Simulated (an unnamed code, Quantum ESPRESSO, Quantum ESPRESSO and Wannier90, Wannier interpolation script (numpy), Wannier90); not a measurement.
## NiPt: anomalous Hall and Nernst conductivities from Wannier functions

How large a transverse current does the Berry curvature of NiPt drive, and how does it follow the filling?

Calculated with Quantum ESPRESSO and Wannier90; PBE, plane waves, spinors with spin–orbit coupling; Wannier interpolation.

### 1. Starting point

Symmetry: P4/mmm, No. 123, tetragonal system. The conventional cell has a = 2.710 Å, b = 2.710 Å, c = 3.578 Å, α = 90.00°, β = 90.00°, γ = 90.00°. Nearest to Ni lie 8 Pt at 2.62 Å and 4 Ni at 2.71 Å. Nearest to Pt lie 8 Ni at 2.62 Å and 4 Pt at 2.71 Å. Farther neighbours are not listed.

The cell is taken from the Materials Project. The cell comes from a database of computed structures and need not be a phase that has been made.

### 2. Self-consistent run

Without spin–orbit coupling the anomalous Hall conductivity of a collinear magnet vanishes, so the run uses two-component states. It also sets the energy scale for the windows of the Wannier step. With the coupling on, the direction of the moments lowers the symmetry and decides which components may be finite.

Starting order: parallel moments, majority spin along (0.00, 0.00, 1.00).

scf.in

```
&control
  calculation = 'scf', prefix = 'w', outdir = './tmp', pseudo_dir = './pseudo'
/
&system
  ibrav = 0, nat = 2, ntyp = 2
  ecutwfc = 83
  occupations = 'smearing', smearing = 'fd', degauss = 0.003675
  nbnd = 55
  noncolin = .true., lspinorb = .true.
  starting_magnetization(1) = 0.083, angle1(1) = 0.0000, angle2(1) = 0.0000
/
&electrons
  conv_thr = 1e-09, mixing_beta = 0.4, mixing_mode = 'plain', electron_maxstep = 100
/
CELL_PARAMETERS angstrom
 2.70993979 0.00000000 0.00000000
 0.00000000 2.70993979 0.00000000
 0.00000000 0.00000000 3.57832000
ATOMIC_SPECIES
 Ni 1.0 Ni.upf
 Pt 1.0 Pt.upf
ATOMIC_POSITIONS crystal
 Ni 0.50000000 0.50000000 0.50000000
 Pt 0.00000000 0.00000000 0.00000000
K_POINTS automatic
 8 8 6 0 0 0
```

Command:

```console
$ OMP_NUM_THREADS=1 mpirun -n 2 pw.x -nk 2 -in scf.in > scf.out
```

The program printed:

```text
[excerpt: banner, timings and solver notes left out]
Program PWSCF v.7.5 starts
     bravais-lattice index     =            0
     lattice parameter (alat)  =       5.1210  a.u.
     unit-cell volume          =     177.3352 (a.u.)^3
     number of atoms/cell      =            2
     number of atomic types    =            2
     number of electrons       =        36.00
     number of Kohn-Sham states=           55
     kinetic-energy cutoff     =      83.0000  Ry
     charge density cutoff     =     332.0000  Ry
     scf convergence threshold =      1.0E-09
     mixing beta               =       0.4000
     number of iterations used =            8  plain     mixing
     Exchange-correlation= PBE
                           (   1   4   3   4   0   0   0)
     Noncollinear calculation with spin-orbit
     celldm(1)=   5.121044  celldm(2)=   0.000000  celldm(3)=   0.000000
     celldm(4)=   0.000000  celldm(5)=   0.000000  celldm(6)=   0.000000
     crystal axes: (cart. coord. in units of alat)
               a(1) = (   1.000000   0.000000   0.000000 )
               a(2) = (   0.000000   1.000000   0.000000 )
               a(3) = (   0.000000   0.000000   1.320443 )
     reciprocal axes: (cart. coord. in units 2 pi/alat)
               b(1) = (  1.000000  0.000000  0.000000 )
               b(2) = (  0.000000  1.000000  0.000000 )
               b(3) = (  0.000000  0.000000  0.757322 )
     PseudoPot. # 1 for Ni read from file:
     ./pseudo/Ni.upf
     Pseudo is Norm-conserving + core correction, Zval = 18.0
     Generated using ONCVPSP code by D. R. Hamann
     PseudoPot. # 2 for Pt read from file:
     ./pseudo/Pt.upf
     Pseudo is Norm-conserving + core correction, Zval = 18.0
     Generated using ONCVPSP code by D. R. Hamann
     atomic species   valence    mass     pseudopotential
     Ni               18.00     1.00000     Ni( 1.00)
     Pt               18.00     1.00000     Pt( 1.00)
     16 Sym. Ops., with inversion, found
   Cartesian axes
     site n.     atom                  positions (alat units)
         1        Ni     tau(   1) = (   0.5000000   0.5000000   0.6602213  )
         2        Pt     tau(   2) = (   0.0000000   0.0000000   0.0000000  )
     number of k points=    60  Fermi-Dirac smearing, width (Ry)=  0.0037
                       cart. coord. in units 2pi/alat
        k(    1) = (   0.0000000   0.0000000   0.0000000), wk =   0.0026042
        k(    2) = (   0.0000000   0.0000000   0.1262203), wk =   0.0052083
[... cut ...]
    19.7230  20.0047  20.2650  20.3133  20.4013  20.6395  20.9027  20.9364
    21.1514  21.4053  21.9657  22.2300  23.7418  23.9980  24.6007  24.7798
    29.0529  29.2960  29.9564  30.1021  32.8242  32.8524  33.1706  33.2578
    33.9871  34.0313  34.9374  34.9791  43.5506  43.6323  43.6391
          k =-0.5000-0.5000 0.2524 (  2256 PWs)   bands (ev):
   -82.3283 -81.5441 -77.2734 -77.0738 -43.9972 -43.7684 -42.5579 -42.4840
   -42.0141 -41.6893 -41.4197 -41.1817 -27.8504 -27.6092 -27.5758 -27.4776
    14.7646  14.8982  15.7987  16.0229  16.2440  16.4952  17.2150  17.6145
    18.5874  18.8021  19.2479  19.5045  19.9564  20.3157  20.4485  20.5378
    20.7124  21.1849  21.9382  22.2053  25.8893  26.1433  26.9839  27.1802
    28.8001  28.9443  29.1856  29.4102  31.3396  31.3462  32.0882  32.1232
    32.2008  32.2911  33.6885  33.7848  44.8157  44.9047  45.0028
          k =-0.5000-0.5000-0.3787 (  2272 PWs)   bands (ev):
   -82.3284 -81.5441 -77.2733 -77.0738 -43.9973 -43.7689 -42.5565 -42.4837
   -42.0158 -41.6896 -41.4204 -41.1825 -27.8505 -27.6093 -27.5785 -27.4804
    14.9611  15.0879  15.9360  16.1112  16.4363  16.6014  17.8721  18.1163
    18.2767  18.4845  18.8867  19.0613  19.7406  19.8296  20.0199  20.3197
    20.4152  21.1796  21.9320  22.1983  27.2277  27.4538  28.3749  28.5238
    28.9847  29.2033  29.8927  30.0724  30.0831  30.0841  30.3718  30.4563
    30.4785  30.5154  33.8161  33.9135  45.6549  45.7408  45.7562
     the Fermi energy is    21.1995 ev
!    total energy              =    -597.17692828 Ry
     estimated scf accuracy    <          4.3E-10 Ry
     smearing contrib. (-TS)   =      -0.00198221 Ry
     internal energy E=F+TS    =    -597.17494607 Ry
     The total energy is F=E-TS. E is the sum of the following terms:
     one-electron contribution =    -222.72203570 Ry
     hartree contribution      =     135.81203674 Ry
     xc contribution           =     -90.56396156 Ry
     ewald contribution        =    -419.70098554 Ry
     total magnetization       =     0.00     0.00     1.04 Bohr mag/cell
     absolute magnetization    =     1.12 Bohr mag/cell
     convergence has been achieved in  14 iterations
     XML data file, charge density, pseudopotentials, collected wavefunctions
     Called by init_run:
     Called by electrons:
     Called by c_bands:
     Called by *egterg:
     Called by h_psi:
                                        0.00s GPU  (    1493 calls)
     General routines
     Parallel routines
=------------------------------------------------------------------------------=
   JOB DONE.
=------------------------------------------------------------------------------=
=------------------------------------------------------------------------------=
   JOB DONE.
=------------------------------------------------------------------------------=
```

Wall time 2.7 min (2 MPI ranks of Arm Neoverse V1, shared host); 5.4 min of CPU time.

Numbers from this step:

- Fermi energy: 21.20 eV
- magnetization: 0, 0, 1.04 μB
- absolute magnetization: 1.12 μB

Spin moment in the sphere by atom:

| atom | x (μB) | y (μB) | z (μB) | size |
| --- | --- | --- | --- | --- |
| Ni1 | 0.000 | 0.000 | 0.740 | 0.740 |
| Pt2 | 0.000 | 0.000 | 0.333 | 0.333 |

The run ends ferromagnetic, in the typed pattern.

### 3. Reference path

A path that lies mostly off the mesh serves as the test of the interpolation.

bands.in

```
&control
  calculation = 'bands', prefix = 'w', outdir = './tmp', pseudo_dir = './pseudo', verbosity = 'low'
/
&system
  ibrav = 0, nat = 2, ntyp = 2
  ecutwfc = 83
  occupations = 'smearing', smearing = 'fd', degauss = 0.003675
  nbnd = 55
  noncolin = .true., lspinorb = .true.
  starting_magnetization(1) = 0.083, angle1(1) = 0.0000, angle2(1) = 0.0000
/
&electrons
  conv_thr = 1e-09, mixing_beta = 0.4, mixing_mode = 'plain', electron_maxstep = 100, diago_full_acc = .true.
/
CELL_PARAMETERS angstrom
 2.70993979 0.00000000 0.00000000
 0.00000000 2.70993979 0.00000000
 0.00000000 0.00000000 3.57832000
ATOMIC_SPECIES
 Ni 1.0 Ni.upf
 Pt 1.0 Pt.upf
ATOMIC_POSITIONS crystal
 Ni 0.50000000 0.50000000 0.50000000
 Pt 0.00000000 0.00000000 0.00000000
K_POINTS crystal_b
6
 0.00000000 0.00000000 0.00000000 10
 0.00000000 0.50000000 0.00000000 10
 0.50000000 0.50000000 0.00000000 10
 0.00000000 0.00000000 0.00000000 10
 0.00000000 0.00000000 0.50000000 10
 0.00000000 0.50000000 0.50000000 10
```

Command:

```console
$ OMP_NUM_THREADS=1 mpirun -n 2 pw.x -nk 2 -in bands.in > bands.out
```

The program printed:

```text
[excerpt: banner, timings and solver notes left out]
[banner, memory and clock lines left out]
     bravais-lattice index     =            0
     lattice parameter (alat)  =       5.1210  a.u.
     unit-cell volume          =     177.3352 (a.u.)^3
     number of atoms/cell      =            2
     number of atomic types    =            2
     number of electrons       =        36.00
     number of Kohn-Sham states=           55
     kinetic-energy cutoff     =      83.0000  Ry
     charge density cutoff     =     332.0000  Ry
     Exchange-correlation= PBE
[...]
-82.3319 -81.5477 -77.2887 -77.0892 -43.9844 -43.7634 -42.5180 -42.4483
   -41.9919 -41.6755 -41.4149 -41.1596 -27.7283 -27.6281 -27.3880 -27.3420
    14.5466  14.6969  14.8373  15.0513  17.4802  17.7203  17.9429  18.0858
    18.6067  18.6766  19.0460  19.6210  20.3089  20.3249  20.3951  20.5533
    21.0294  21.0570  21.1269  21.1499  21.1603  21.3239  21.7272  21.7479
    26.2399  26.5979  28.2198  28.4366  37.8106  37.8265  38.2227  38.2665
    39.4463  39.5413  41.5269  41.5993  43.6045  43.6504  44.7987
     XML data file, pseudopotentials, collected wavefunctions
                                        0.00s GPU  (    1051 calls)
                                        0.00s GPU  (    1051 calls)
```

Wall time 77 s (2 MPI ranks); 2.5 min of CPU time.

### 4. Non-self-consistent run

This interface needs every point of a uniform mesh, without symmetry, and many empty states for the outer window.

nscf.in

```
&control
  calculation = 'nscf', prefix = 'w', outdir = './tmp', pseudo_dir = './pseudo', verbosity = 'low'
/
&system
  ibrav = 0, nat = 2, ntyp = 2
  ecutwfc = 83
  occupations = 'smearing', smearing = 'fd', degauss = 0.003675
  nbnd = 90
  noncolin = .true., lspinorb = .true.
  starting_magnetization(1) = 0.083, angle1(1) = 0.0000, angle2(1) = 0.0000
  nosym = .true., noinv = .true.
/
&electrons
  conv_thr = 1e-09, mixing_beta = 0.4, mixing_mode = 'plain', electron_maxstep = 100, diago_full_acc = .true.
/
CELL_PARAMETERS angstrom
 2.70993979 0.00000000 0.00000000
 0.00000000 2.70993979 0.00000000
 0.00000000 0.00000000 3.57832000
ATOMIC_SPECIES
 Ni 1.0 Ni.upf
 Pt 1.0 Pt.upf
ATOMIC_POSITIONS crystal
 Ni 0.50000000 0.50000000 0.50000000
 Pt 0.00000000 0.00000000 0.00000000
K_POINTS crystal
100
 0.0000000000 0.0000000000 0.0000000000 0.01000000
 0.0000000000 0.0000000000 0.2500000000 0.01000000
 0.0000000000 0.0000000000 0.5000000000 0.01000000
 ... (the rest of the uniform mesh)
```

Command:

```console
$ OMP_NUM_THREADS=1 mpirun -n 2 pw.x -nk 2 -in nscf.in > nscf.out
```

The program printed:

```text
[excerpt: banner, timings and solver notes left out]
[banner, memory and clock lines left out]
     bravais-lattice index     =            0
     lattice parameter (alat)  =       5.1210  a.u.
     unit-cell volume          =     177.3352 (a.u.)^3
     number of atoms/cell      =            2
     number of atomic types    =            2
     number of electrons       =        36.00
     number of Kohn-Sham states=           90
     kinetic-energy cutoff     =      83.0000  Ry
     charge density cutoff     =     332.0000  Ry
[...]
new r_m :   0.3991 (alat units)  2.0436 (a.u.) for type    2
     The potential is recalculated from file :
     ./tmp/w.save/charge-density
     Starting wfcs are   40 randomized atomic wfcs +   50 random wfcs
     Band Structure Calculation
     End of band structure calculation
     Number of k-points >= 100: set verbosity='high' to print the bands.
     the Fermi energy is    21.1911 ev
     (compare with:    21.1995 eV, computed in scf)
     XML data file, pseudopotentials, collected wavefunctions
                                        0.00s GPU  (    1765 calls)
                                        0.00s GPU  (    1765 calls)
```

Wall time 4.9 min (2 MPI ranks); 9.8 min of CPU time.

### 5. Overlaps, projections and spin matrices

Overlaps between neighbouring points give spreads and the position operator; the spin matrices serve the spin current.

pw2wan.in

```
&inputpp
  outdir = './tmp', prefix = 'w', seedname = 'w'
  write_mmn = .true., write_amn = .true., write_spn = .true., spn_formatted = .true.
/
```

Command:

```console
$ OMP_NUM_THREADS=1 mpirun -n 2 pw2wannier90.x -in pw2wan.in > pw2wannier90.out
```

The program printed:

```text
[excerpt: banner, timings and solver notes left out]
[banner, memory and clock lines left out]
     Reading nscf_save data
     ./tmp/w.save/
     IMPORTANT: XC functional enforced from input :
     Exchange-correlation= PBE
                           (   1   4   3   4   0   0   0)
     Any further DFT definition will be discarded
     Please, verify this is what you really want
     Reading collected, re-writing distributed wavefunctions
      Spin CASE ( non-collinear )
  Wannier mode is: standalone
  -----------------
  *** Reading nnkp
  -----------------
[...]
0.500000    0.500000    0.660221  1  1  1    1.000000
[... cut ...]
  *** Compute  A projections
  Number of local k points =      100
  AMN calculated
  ---------------
  *** Compute  M
  ---------------
  Number of local k points =      100
  MMN calculated
  ------------------
  *** Compute  Spin
  ------------------
  Number of local k points =      100
  SPIN calculated
  *** Orbital terms are not computed
  *** SHC terms are not computed
  ----------------
  *** Write bands
  ----------------
  *** Plot info is not printed
  *** Parity info is not printed
  ------------
  *** Stop pp
  ------------
     Internal routines:
     Internal routines:
```

Run time: 61 s. Hardware: 2 MPI ranks; 2 min of CPU time.

### 6. Wannier90

The subspace is chosen for smoothness across the zone with the frozen states kept; with no localisation steps the functions are the projections of the trial orbitals on that subspace.

w.win

```
num_wann = 36
num_bands = 74
exclude_bands = 1-16
dis_win_max = 68.41
dis_froz_max = 24.2
dis_num_iter = 40
dis_conv_tol = 1e-7
dis_mix_ratio = 0.8
num_iter = 0
conv_tol = 1e-6
conv_window = 4
num_print_cycles = 50
guiding_centres = true
spinors = true
spn_formatted = true
write_u_matrices = true
begin projections
f=0.500000,0.500000,0.500000:s;p;d
f=0.000000,0.000000,0.000000:s;p;d
end projections
begin unit_cell_cart
ang
 2.70993979 0.00000000 0.00000000
 0.00000000 2.70993979 0.00000000
 0.00000000 0.00000000 3.57832000
end unit_cell_cart
begin atoms_frac
Ni 0.50000000 0.50000000 0.50000000
Pt 0.00000000 0.00000000 0.00000000
end atoms_frac
mp_grid = 5 5 4
begin kpoints
 0.0000000000 0.0000000000 0.0000000000
 0.0000000000 0.0000000000 0.2500000000
 0.0000000000 0.0000000000 0.5000000000
 ... (the rest of the uniform mesh)
end kpoints
```

Command:

```console
$ OMP_NUM_THREADS=1 mpirun -n 2 wannier90.x w > wannier90.out
```

The program printed:

```text
[excerpt: banners, tables of k-points and intermediate centres left out]
                                    SYSTEM
                                    ------
                              Lattice Vectors (Ang)
                    a_1     2.709940   0.000000   0.000000
                    a_2     0.000000   2.709940   0.000000
                    a_3     0.000000   0.000000   3.578320
                   Unit Cell Volume:      26.27837  (Ang^3)
                        Reciprocal-Space Vectors (Ang^-1)
                    b_1     2.318570   0.000000   0.000000
                    b_2     0.000000   2.318570   0.000000
                    b_3     0.000000   0.000000   1.755904
 *----------------------------------------------------------------------------*
 |   Site       Fractional Coordinate          Cartesian Coordinate (Ang)     |
 +----------------------------------------------------------------------------+
 | ni   1   0.50000   0.50000   0.50000   |    1.35497   1.35497   1.78916    |
 | pt   1   0.00000   0.00000   0.00000   |    0.00000   0.00000   0.00000    |
 *----------------------------------------------------------------------------*
                                ------------
                                K-POINT GRID
[... cut ...]
  WF centre and spread   18  (  1.354970,  1.354970,  1.789160 )     0.52413067
  WF centre and spread   19  ( -0.000000, -0.000000, -0.000000 )     1.88367754
  WF centre and spread   20  ( -0.000000,  0.000000, -0.000000 )     1.88836633
  WF centre and spread   21  ( -0.000000,  0.000000, -0.000000 )     2.02526376
  WF centre and spread   22  (  0.000000,  0.000000,  0.000000 )     2.02865038
  WF centre and spread   23  ( -0.000000, -0.000000,  0.000000 )     1.91366111
  WF centre and spread   24  ( -0.000000,  0.000000, -0.000000 )     1.91238135
  WF centre and spread   25  ( -0.000000, -0.000000, -0.000000 )     1.91366111
  WF centre and spread   26  ( -0.000000, -0.000000, -0.000000 )     1.91238135
  WF centre and spread   27  (  0.000000,  0.000000,  0.000000 )     0.83881374
  WF centre and spread   28  (  0.000000, -0.000000, -0.000000 )     0.84547154
  WF centre and spread   29  (  0.000000,  0.000000, -0.000000 )     0.82991876
  WF centre and spread   30  (  0.000000,  0.000000,  0.000000 )     0.83441420
  WF centre and spread   31  (  0.000000,  0.000000,  0.000000 )     0.82991876
  WF centre and spread   32  ( -0.000000, -0.000000,  0.000000 )     0.83441420
  WF centre and spread   33  ( -0.000000,  0.000000, -0.000000 )     0.79769437
  WF centre and spread   34  (  0.000000, -0.000000,  0.000000 )     0.80054239
  WF centre and spread   35  ( -0.000000,  0.000000, -0.000000 )     0.84797201
  WF centre and spread   36  (  0.000000, -0.000000, -0.000000 )     0.85285620
  Sum of centres and spreads ( 24.389458, 24.389458, 32.204880 )    40.44538628
         Spreads (Ang^2)       Omega I      =    22.512890180
        ================       Omega D      =     0.000295540
                               Omega OD     =    17.932200556
    Final Spread (Ang^2)       Omega Total  =    40.445386275
 Writing checkpoint file w.chk... done
 *---------------------------------------------------------------------------*
 |                               PLOTTING                                    |
 *---------------------------------------------------------------------------*
 *===========================================================================*
 *===========================================================================*
 All done: wannier90 exiting
```

Wannier90's subspace iteration was stopped at its cap, which is common practice; the check of the interpolation is the first test of the model.

Read from the output:

```
gauge-invariant spread : 22.51 Å²
diagonal spread        : 2.96e-4 Å²
off-diagonal spread    : 17.93 Å²
total spread           : 40.45 Å²
```

[end of part 1 of 4]

[Logs and program files are shortened in this print: banners, set-up blocks, solver, clock and traceback lines can be left out without a mark of their own.]

[Logs are printed without paths, hosts, clocks, repeated set-up lines and the standing remarks that a program may print on its own settings, such as how far it seeks lower states.]

[Hosts, paths, dates, database ids (printed as entryN), source tags and the programs' standing remarks are cut or masked in the printed files.]

[Where a cell is said to come from a database of computed structures, the database is the Materials Project.]

[Lattice constants of own cells that a recipe calls measured were typed without a cited source.]
